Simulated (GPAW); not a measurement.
Some values are withheld and marked by numbers in brackets.

```xyz
6
Lattice="3.565 0.000 0.000 -1.782 3.087 0.000 0.000 0.000 21.205" Properties=species:S:1:pos:R:3 subject="Bands by layer and vacuum level of monolayer HfNCl" method="DFT, PBEsol, PAW datasets of GPAW, plane waves, scalar-relativistic" program="GPAW 26.7.0" settings_of_one_run="cutoff 500 eV, 12×12×1 k-mesh, Fermi-Dirac occupations, smearing width 0.02 eV, gpaw pw, DOS method Gaussian, spectral half width 0.1 eV, supercell matrix ([1, 0, 0], [0, 1, 0], [0, 0, 1]), weights of the smooth orbitals' Fourier coefficients, renormalised" cost="3 runs, 9.6 min in all on 4 MPI ranks of Intel Xeon 6975P-C (Granite Rapids), shared host (the runs of this entry)" notes="Spin–orbit coupling is left out, which matters for the heavy atoms here. The affinity uses the Kohn–Sham gap, which is too small, so the true affinity is lower and the true ionisation potential usually higher." ionisation_potential="[1]" electron_affinity_kohn_sham="4.34 eV"
Cl    0.000    2.058   13.694
Hf    1.782    1.029   11.903
N     0.000    0.000   11.460
N     1.782    1.029    9.746
Hf    0.000    0.000    9.302
Cl    0.000    2.058    7.512
```

Fill in the bracketed values.

[1] ionisation potential (HfNCl): 6.63 eV. The valence top of monolayer HfNCl lies 6.63 eV below the vacuum and the lowest empty level 4.34 eV.

[Logs are printed without paths, hosts, clocks, repeated set-up lines and the standing remarks that a program may print on its own settings, such as how far it seeks lower states.]

[Hosts, paths, dates, database ids (printed as entryN), source tags and the programs' standing remarks are cut or masked in the printed files.]

[Maps of the electrostatic potential energy from the unnamed code leave out the sawtooth potential of an applied field or a dipole correction, so their vacuum need not be flat; work functions include it.]
